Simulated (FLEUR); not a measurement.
# Collinear magnetic orders of TbIn3 with FLEUR, part 2 of 4

Aim: find out whether TbIn3 carries moments, and which collinear order costs least.

FLEUR MaX-R8.1; PBE with U = 6 eV on Tb f; all-electron FLAPW, Dirac cores, scalar-relativistic bands.

So far, largest spin moment in the muffin-tin sphere (μB): step 2 (start 1: ferro +) 6.10.

## 3. Start 2: antiferro q=(0,1/2,1/2) +-

An opposed order shows whether neighbours prefer unlike signs.

This order needs a doubled cell of 8 atoms. The mesh is halved along the doubled vector, so that both cells sample the same points. The k list default-1 (kpts.xml, not shown) is a Γ-centred 10×5×10 mesh.

The input, inp.xml:

```
<?xml version="1.0" encoding="UTF-8" standalone="no"?>
<fleurInput fleurInputVersion="0.39">
   <comment>
      TbIn3
   </comment>
   <calculationSetup>
      <cutoffs Kmax="3.6" Gmax="10.8" GmaxXC="10.8" numbands="0"/>
      <scfLoop itmax="120" minDistance="0.0001" maxIterBroyd="15" imix="Anderson" alpha="0.05" precondParam="0.0" spinf="2.0" sdNocoIR="T"/>
      <coreElectrons ctail="T" frcor="F" kcrel="0" coretail_lmax="0"/>
      <xcFunctional name="pbe" relativisticCorrections="F"/>
      <magnetism jspins="2"/>
      <soc l_soc="F" theta="0.0" phi="0.0" spav="F"/>
      <expertModes spex="0" secvar="F"/>
      <geometryOptimization l_f="F" forcealpha="1.0" forcemix="BFGS" epsdisp="0.00001" epsforce="0.00001"/>
      <ldaU l_linMix="F" mixParam="0.05" spinf="1.0"/>
   </calculationSetup>
   <cell>
      <bzIntegration valenceElectrons="116.0" mode="hist" fermiSmearingEnergy="0.0055124">
         <kPointListSelection listName="default-1"/>
         <xi:include xmlns:xi="http://www.w3.org/2001/XInclude" href="kpts.xml"> </xi:include>
      </bzIntegration>
      <xi:include xmlns:xi="http://www.w3.org/2001/XInclude" href="sym.xml"> </xi:include>
      <bulkLattice scale="1.0">
         <bravaisMatrix>
            <row-1>    8.6730870214641591     0.0000000000000000     0.0000000000000000</row-1>
            <row-2>    0.0000000000000000    17.3461740429283182     0.0000000000000000</row-2>
            <row-3>    0.0000000000000000     8.6730870214641591     8.6730870214641591</row-3>
         </bravaisMatrix>
      </bulkLattice>
   </cell>
   <atomSpecies>
      <species name="Terbium (T6.001" element="Tb" atomicNumber="65">
         <mtSphere radius="2.8" gridPoints="925" logIncrement="0.014"/>
         <atomicCutoffs lmax="10" lnonsphr="8"/>
         <electronConfig flipSpins="F">
            <coreConfig>(1s1/2) (2s1/2) (2p1/2) (2p3/2) (3s1/2) (3p1/2) (3p3/2) (4s1/2) (3d3/2) (3d5/2) (4p1/2) (4p3/2) (4d3/2) (4d5/2)</coreConfig>
            <valenceConfig>(5s1/2) (5p1/2) (5p3/2) (6s1/2) (4f5/2) (4f7/2)</valenceConfig>
            <stateOccupation state="(4f5/2)" spinUp="3.0" spinDown="0.8571428571429"/>
            <stateOccupation state="(4f7/2)" spinUp="4.0" spinDown="1.1428571428571"/>
         </electronConfig>
         <energyParameters s="6" p="6" d="5" f="4"/>
         <ldaU l="3" U="6.0" J="0.0" l_amf="F"/>
         <lo type="SCLO" l="0" n="5" eDeriv="0"/>
         <lo type="SCLO" l="1" n="5" eDeriv="0"/>
      </species>
      <species name="Terbium (T-6.001" element="Tb" atomicNumber="65">
         <mtSphere radius="2.8" gridPoints="925" logIncrement="0.014"/>
         <atomicCutoffs lmax="10" lnonsphr="8"/>
         <electronConfig flipSpins="F">
            <coreConfig>(1s1/2) (2s1/2) (2p1/2) (2p3/2) (3s1/2) (3p1/2) (3p3/2) (4s1/2) (3d3/2) (3d5/2) (4p1/2) (4p3/2) (4d3/2) (4d5/2)</coreConfig>
            <valenceConfig>(5s1/2) (5p1/2) (5p3/2) (6s1/2) (4f5/2) (4f7/2)</valenceConfig>
            <stateOccupation state="(4f5/2)" spinUp="0.8571428571429" spinDown="3.0"/>
            <stateOccupation state="(4f7/2)" spinUp="1.1428571428571" spinDown="4.0"/>
         </electronConfig>
         <energyParameters s="6" p="6" d="5" f="4"/>
         <ldaU l="3" U="6.0" J="0.0" l_amf="F"/>
         <lo type="SCLO" l="0" n="5" eDeriv="0"/>
         <lo type="SCLO" l="1" n="5" eDeriv="0"/>
      </species>
      <species name="Indium (In)" element="In" atomicNumber="49">
         <mtSphere radius="2.8" gridPoints="925" logIncrement="0.014"/>
         <atomicCutoffs lmax="10" lnonsphr="8"/>
         <electronConfig flipSpins="F">
            <coreConfig>(1s1/2) (2s1/2) (2p1/2) (2p3/2) (3s1/2) (3p1/2) (3p3/2) (4s1/2) (3d3/2) (3d5/2) (4p1/2) (4p3/2)</coreConfig>
            <valenceConfig>(5s1/2) (4d3/2) (4d5/2) (5p1/2) (5p3/2)</valenceConfig>
            <stateOccupation state="(5p1/2)" spinUp="0.166667" spinDown="0.166667"/>
            <stateOccupation state="(5p3/2)" spinUp="0.333333" spinDown="0.333333"/>
         </electronConfig>
         <energyParameters s="5" p="5" d="5" f="4"/>
         <lo type="SCLO" l="2" n="4" eDeriv="0"/>
      </species>
   </atomSpecies>
   <atomGroups>
      <atomGroup species="Terbium (T6.001">
         <relPos label="                   1">.0000000000 .0000000000 .0000000000</relPos>
         <force calculate="T" relaxXYZ="TTT"/>
      </atomGroup>
      <atomGroup species="Terbium (T-6.001">
         <relPos label="                   2">.0000000000 1.000/2.000 .0000000000</relPos>
         <force calculate="T" relaxXYZ="TTT"/>
      </atomGroup>
      <atomGroup species="Indium (In)">
         <relPos label="                   3">.0000000000 .0000000000 1.000/2.000</relPos>
         <relPos label="                   4">.0000000000 1.000/2.000 1.000/2.000</relPos>
         <force calculate="T" relaxXYZ="TTT"/>
      </atomGroup>
      <atomGroup species="Indium (In)">
         <relPos label="                   5">1.000/2.000 -1.000/4.000 1.000/2.000</relPos>
         <relPos label="                   6">1.000/2.000 1.000/4.000 1.000/2.000</relPos>
         <force calculate="T" relaxXYZ="TTT"/>
      </atomGroup>
      <atomGroup species="Indium (In)">
         <relPos label="                   7">1.000/2.000 1.000/4.000 .0000000000</relPos>
         <relPos label="                   8">1.000/2.000 -1.000/4.000 .0000000000</relPos>
         <force calculate="T" relaxXYZ="TTT"/>
      </atomGroup>
   </atomGroups>
   <output dos="F" band="F" slice="F">
      <bandDOS minEnergy="-.5*Htr" maxEnergy="0.5*Htr" sigma="0.015" storeEVData="T"/>
      <plotting iplot="0" polar="F">
         <plot TwoD="T" vec1="  1.0  0.0  0.0" vec2="  0.0  1.0  0.0" vec3="  0.0  0.0  1.0" zero="  0.0  0.0  0.0" file="plot"/>
      </plotting>
      <moessbauerParams electricFieldGradient="F" isomerShift="F" coreHyperfine="F" valenceHyperfine="F"/>
   </output>
</fleurInput>
```

The input, crystal.txt:

```
TbIn3
&input film=F cartesian=F /
4.58960000000  0.00000000000  0.00000000000
0.00000000000  9.17920000000  0.00000000000
0.00000000000  4.58960000000  4.58960000000
1.8897261246
1.0 1.0 1.0

8
65 0.00000000000  0.00000000000  0.00000000000 : 6.001
65 0.00000000000  0.50000000000  0.00000000000 : -6.001
49 0.00000000000  0.00000000000  0.50000000000
49 0.00000000000  0.50000000000  0.50000000000
49 0.50000000000  0.75000000000  0.50000000000
49 0.50000000000  0.25000000000  0.50000000000
49 0.50000000000  0.25000000000  0.00000000000
49 0.50000000000  0.75000000000  0.00000000000

&kpt div1=10 div2=5 div3=10 gamma=T /
```

Launch:

```console
OMP_NUM_THREADS=1 inpgen -f crystal.txt > inpgen.log  # inp.xml is then edited as shown
OMP_NUM_THREADS=1 mpirun -n 8 fleur_MPI > fleur.log
```

Log:

```text
[banner, memory and clock lines left out]
Welcome to FLEUR        (www.flapw.de)
      MaX-Release 8.1          (www.max-centre.eu)

 ========== k-point set info ==========
 Selected k-point list: default-1
 k-point list type: mesh
 0 x 0 x 0
 Number of k points: 112

 ------------Calculation Setup---------------------------
 Number of PE/node        :            8
 Number of OMP-threads    :            1
 k-points in parallel     :            8
 pe's per k-point         :            1
 No of k-point loops      :           14
 Eigenvalue solver        :       lapack
 Number of basis functions:         1152
 Approximate size of matrices (H+S) per k-point:         0.020 GB
 Iteration:     1   Distance:      31.95016563 me/bohr^3
 Iteration:     2   Distance:      23.77702750 me/bohr^3
 Iteration:     3   Distance:      23.44828874 me/bohr^3
 Iteration:     4   Distance:      15.67181146 me/bohr^3
 Iteration:     5   Distance:      12.39946302 me/bohr^3
 Iteration:     6   Distance:       2.47142947 me/bohr^3
 Iteration:     7   Distance:       1.97497734 me/bohr^3
 Iteration:     8   Distance:       0.98679513 me/bohr^3
 Iteration:     9   Distance:       0.91685115 me/bohr^3
 Iteration:    10   Distance:       0.29337737 me/bohr^3
 Iteration:    11   Distance:       0.23561111 me/bohr^3
 Iteration:    12   Distance:       0.05124630 me/bohr^3
 Iteration:    13   Distance:       0.01221162 me/bohr^3
 Iteration:    14   Distance:       0.02045777 me/bohr^3
 Iteration:    15   Distance:       0.00961999 me/bohr^3
 Iteration:    16   Distance:       0.00936352 me/bohr^3
 Iteration:    17   Distance:       0.00636791 me/bohr^3
 Iteration:    18   Distance:       0.00087194 me/bohr^3
 Iteration:    19   Distance:       0.00047654 me/bohr^3
 Iteration:    20   Distance:       0.00040874 me/bohr^3
 Iteration:    21   Distance:       0.00017088 me/bohr^3
 Iteration:    22   Distance:       0.00005846 me/bohr^3

 ********************************************************************
 Run finished successfully
 Stop message:
   all done
 ********************************************************************

--- out.xml (last complete iteration) ---
<iteration numberForCurrentRun="   22" overallNumber="   22">
         [... left out ...]
         <bandgap value="0.0000038122" units="eV"/>
         <sumValenceSingleParticleEnergies value="-20.8775758207" units="Htr"/>
         <FermiEnergy value="0.3070529934" units="Htr"/>
         <valenceDensity>
            <mtCharges spin="1">
               <mtCharge atomType="1" total="11.6307575" s="1.0832777" p="2.9999619" d="0.5719046" f="6.9742696"/>
               <mtCharge atomType="2" total="5.4762766" s="1.0702791" p="2.9770787" d="0.4109147" f="1.0167141"/>
               <mtCharge atomType="3" total="5.9334903" s="0.5260801" p="0.4280786" d="4.9692552" f="0.0086091"/>
               <mtCharge atomType="4" total="5.9338800" s="0.5260517" p="0.4285494" d="4.9692289" f="0.0085833"/>
               <mtCharge atomType="5" total="5.9338796" s="0.5260517" p="0.4285490" d="4.9692290" f="0.0085833"/>
            </mtCharges>
            <mtCharges spin="2">
               <mtCharge atomType="1" total="5.4762766" s="1.0702791" p="2.9770787" d="0.4109148" f="1.0167141"/>
               <mtCharge atomType="2" total="11.6307575" s="1.0832777" p="2.9999619" d="0.5719045" f="6.9742696"/>
               <mtCharge atomType="3" total="5.9334903" s="0.5260801" p="0.4280786" d="4.9692552" f="0.0086091"/>
               <mtCharge atomType="4" total="5.9338800" s="0.5260517" p="0.4285494" d="4.9692289" f="0.0085833"/>
               <mtCharge atomType="5" total="5.9338796" s="0.5260517" p="0.4285490" d="4.9692290" f="0.0085833"/>
            </mtCharges>
            <spinDependentCharge spin="1" total="58.0000000" interstitial="5.2904661" mtSpheres="52.7095339"/>
            <spinDependentCharge spin="2" total="58.0000000" interstitial="5.2904661" mtSpheres="52.7095339"/>
            <totalCharge value="116.0000000000"/>
         </valenceDensity>
         [... left out ...]
         <magneticMomentsInMTSpheres units="muBohr">
            <globalMagMoment atomType="1" vec="0.00000   0.00000   6.15448"/>
            <localMagMoment atomType="1" vec="0.00000   0.00000   6.15448"/>
            <globalMagMoment atomType="2" vec="0.00000   0.00000  -6.15448"/>
            <localMagMoment atomType="2" vec="0.00000   0.00000  -6.15448"/>
            <globalMagMoment atomType="3" vec="0.00000   0.00000   0.00000"/>
            <localMagMoment atomType="3" vec="0.00000   0.00000   0.00000"/>
            <globalMagMoment atomType="4" vec="0.00000   0.00000   0.00000"/>
            <localMagMoment atomType="4" vec="0.00000   0.00000   0.00000"/>
            <globalMagMoment atomType="5" vec="0.00000   0.00000   0.00000"/>
            <localMagMoment atomType="5" vec="0.00000   0.00000   0.00000"/>
         </magneticMomentsInMTSpheres>
         [... left out ...]
         <totalEnergy value="   -58738.1438161630" units="Htr">
            <sumOfEigenvalues value="   -35645.9680068865">
               <coreElectrons value="-35625.0904310657"/>
               <valenceElectrons value="-20.8775758207"/>
            </sumOfEigenvalues>
            <densityCoulombPotentialIntegral value="-96446.3455451870"/>
            <densityEffectivePotentialIntegral value="-98372.6716441190"/>
            <chargeDenXCDenIntegral value="-1475.3290739539"/>
            <FockExchangeEnergyValence value="0.0000000000"/>
            <FockExchangeEnergyCore value="0.0000000000"/>
         [... left out ...]
            <dftUCorrection value="-1.7488923293"/>
            <tkbTimesEntropy value="0.0090044152"/>
            <freeEnergy value="-58738.1528205782"/>
            <extrapolationTo0K value="-58738.1483183706"/>
         </totalEnergy>
         <ldaUDensityMatrix>
            <densityMatrixFor spin="1" atomType="1" uIndex="1" l="3" U="6.00000000" J="0.00000000">
               (+0.99643,+0.00000) (+0.00000,+0.00000) (-0.00002,+0.00000) (+0.00000,+0.00000) (-0.00006,+0.00000) (+0.00000,+0.00000) (-0.00003,+0.00000)
               (+0.00000,+0.00000) (+0.99602,+0.00000) (+0.00000,+0.00000) (+0.00002,+0.00000) (+0.00000,+0.00000) (+0.00053,+0.00000) (+0.00000,+0.00000)
               (-0.00002,+0.00000) (+0.00000,+0.00000) (+0.99650,+0.00000) (+0.00000,+0.00000) (+0.00001,+0.00000) (+0.00000,+0.00000) (-0.00006,+0.00000)
               (+0.00000,+0.00000) (+0.00002,+0.00000) (+0.00000,+0.00000) (+0.99636,+0.00000) (+0.00000,+0.00000) (+0.00002,+0.00000) (+0.00000,+0.00000)
               (-0.00006,+0.00000) (+0.00000,+0.00000) (+0.00001,+0.00000) (+0.00000,+0.00000) (+0.99650,+0.00000) (+0.00000,+0.00000) (-0.00002,+0.00000)
               (+0.00000,+0.00000) (+0.00053,+0.00000) (+0.00000,+0.00000) (+0.00002,+0.00000) (+0.00000,+0.00000) (+0.99602,+0.00000) (+0.00000,+0.00000)
               (-0.00003,+0.00000) (+0.00000,+0.00000) (-0.00006,+0.00000) (+0.00000,+0.00000) (-0.00002,+0.00000) (+0.00000,+0.00000) (+0.99643,+0.00000)
            </densityMatrixFor>
            <densityMatrixFor spin="1" atomType="2" uIndex="2" l="3" U="6.00000000" J="0.00000000">
               (+0.00410,+0.00000) (+0.00000,+0.00000) (+0.00006,+0.00000) (+0.00000,+0.00000) (-0.00078,+0.00000) (+0.00000,+0.00000) (+0.00013,+0.00000)
               (+0.00000,+0.00000) (+0.49817,+0.00000) (+0.00000,+0.00000) (-0.00012,+0.00000) (+0.00000,+0.00000) (-0.49324,+0.00000) (+0.00000,+0.00000)
               (+0.00006,+0.00000) (+0.00000,+0.00000) (+0.00432,+0.00000) (+0.00000,+0.00000) (-0.00008,+0.00000) (+0.00000,+0.00000) (-0.00078,+0.00000)
               (+0.00000,+0.00000) (-0.00012,+0.00000) (+0.00000,+0.00000) (+0.00354,+0.00000) (+0.00000,+0.00000) (-0.00012,+0.00000) (+0.00000,+0.00000)
               (-0.00078,+0.00000) (+0.00000,+0.00000) (-0.00008,+0.00000) (+0.00000,+0.00000) (+0.00432,+0.00000) (+0.00000,+0.00000) (+0.00006,+0.00000)
               (+0.00000,+0.00000) (-0.49324,+0.00000) (+0.00000,+0.00000) (-0.00012,+0.00000) (+0.00000,+0.00000) (+0.49817,+0.00000) (+0.00000,+0.00000)
               (+0.00013,+0.00000) (+0.00000,+0.00000) (-0.00078,+0.00000) (+0.00000,+0.00000) (+0.00006,+0.00000) (+0.00000,+0.00000) (+0.00410,+0.00000)
            </densityMatrixFor>
            <densityMatrixFor spin="2" atomType="1" uIndex="1" l="3" U="6.00000000" J="0.00000000">
               (+0.00410,+0.00000) (+0.00000,+0.00000) (+0.00006,+0.00000) (+0.00000,+0.00000) (-0.00078,+0.00000) (+0.00000,+0.00000) (+0.00013,+0.00000)
               (+0.00000,+0.00000) (+0.49817,+0.00000) (+0.00000,+0.00000) (-0.00012,+0.00000) (+0.00000,+0.00000) (-0.49324,+0.00000) (+0.00000,+0.00000)
               (+0.00006,+0.00000) (+0.00000,+0.00000) (+0.00432,+0.00000) (+0.00000,+0.00000) (-0.00008,+0.00000) (+0.00000,+0.00000) (-0.00078,+0.00000)
               (+0.00000,+0.00000) (-0.00012,+0.00000) (+0.00000,+0.00000) (+0.00354,+0.00000) (+0.00000,+0.00000) (-0.00012,+0.00000) (+0.00000,+0.00000)
               (-0.00078,+0.00000) (+0.00000,+0.00000) (-0.00008,+0.00000) (+0.00000,+0.00000) (+0.00432,+0.00000) (+0.00000,+0.00000) (+0.00006,+0.00000)
               (+0.00000,+0.00000) (-0.49324,+0.00000) (+0.00000,+0.00000) (-0.00012,+0.00000) (+0.00000,+0.00000) (+0.49817,+0.00000) (+0.00000,+0.00000)
               (+0.00013,+0.00000) (+0.00000,+0.00000) (-0.00078,+0.00000) (+0.00000,+0.00000) (+0.00006,+0.00000) (+0.00000,+0.00000) (+0.00410,+0.00000)
            </densityMatrixFor>
            <densityMatrixFor spin="2" atomType="2" uIndex="2" l="3" U="6.00000000" J="0.00000000">
               (+0.99643,+0.00000) (+0.00000,+0.00000) (-0.00002,+0.00000) (+0.00000,+0.00000) (-0.00006,+0.00000) (+0.00000,+0.00000) (-0.00003,+0.00000)
               (+0.00000,+0.00000) (+0.99602,+0.00000) (+0.00000,+0.00000) (+0.00002,+0.00000) (+0.00000,+0.00000) (+0.00053,+0.00000) (+0.00000,+0.00000)
               (-0.00002,+0.00000) (+0.00000,+0.00000) (+0.99650,+0.00000) (+0.00000,+0.00000) (+0.00001,+0.00000) (+0.00000,+0.00000) (-0.00006,+0.00000)
[... rest left out ...]
```

Elapsed: 11 min, on 8 MPI ranks of Arm Neoverse V1, shared host; peak memory 1.4 GiB; 85 min of CPU time.

Spin moment in the muffin-tin sphere by atom:

```
atom  spin moment in the muffin-tin sphere (μB)
 Tb1                                       6.15
 Tb2                                      -6.15
 In3                                       0.00
 In4                                       0.00
 In5                                       0.00
 In6                                       0.00
 In7                                       0.00
 In8                                       0.00
```

Read from the output:

```yaml
free_energy: -1598346.5638 eV
program_s_band_gap_on_this_mesh_in_a_metal_only_a_level_spacing: 3.81e-6 eV
magnetization: 0 μB
final_state: antiferromagnetic
```

It lies 11.7 meV a seeded atom under the first start, and its largest moment is 6.15 μB against 6.10 μB.

(Continued in part 3 of 4.)

[Logs and program files are shortened in this print: banners, set-up blocks, solver, clock and traceback lines can be left out without a mark of their own.]

[Logs are printed without paths, hosts, clocks, repeated set-up lines and the standing remarks that a program may print on its own settings, such as how far it seeks lower states.]

[Hosts, paths, dates, database ids (printed as entryN), source tags and the programs' standing remarks are cut or masked in the printed files.]

[Where a cell is said to come from a database of computed structures, the database is the Materials Project.]
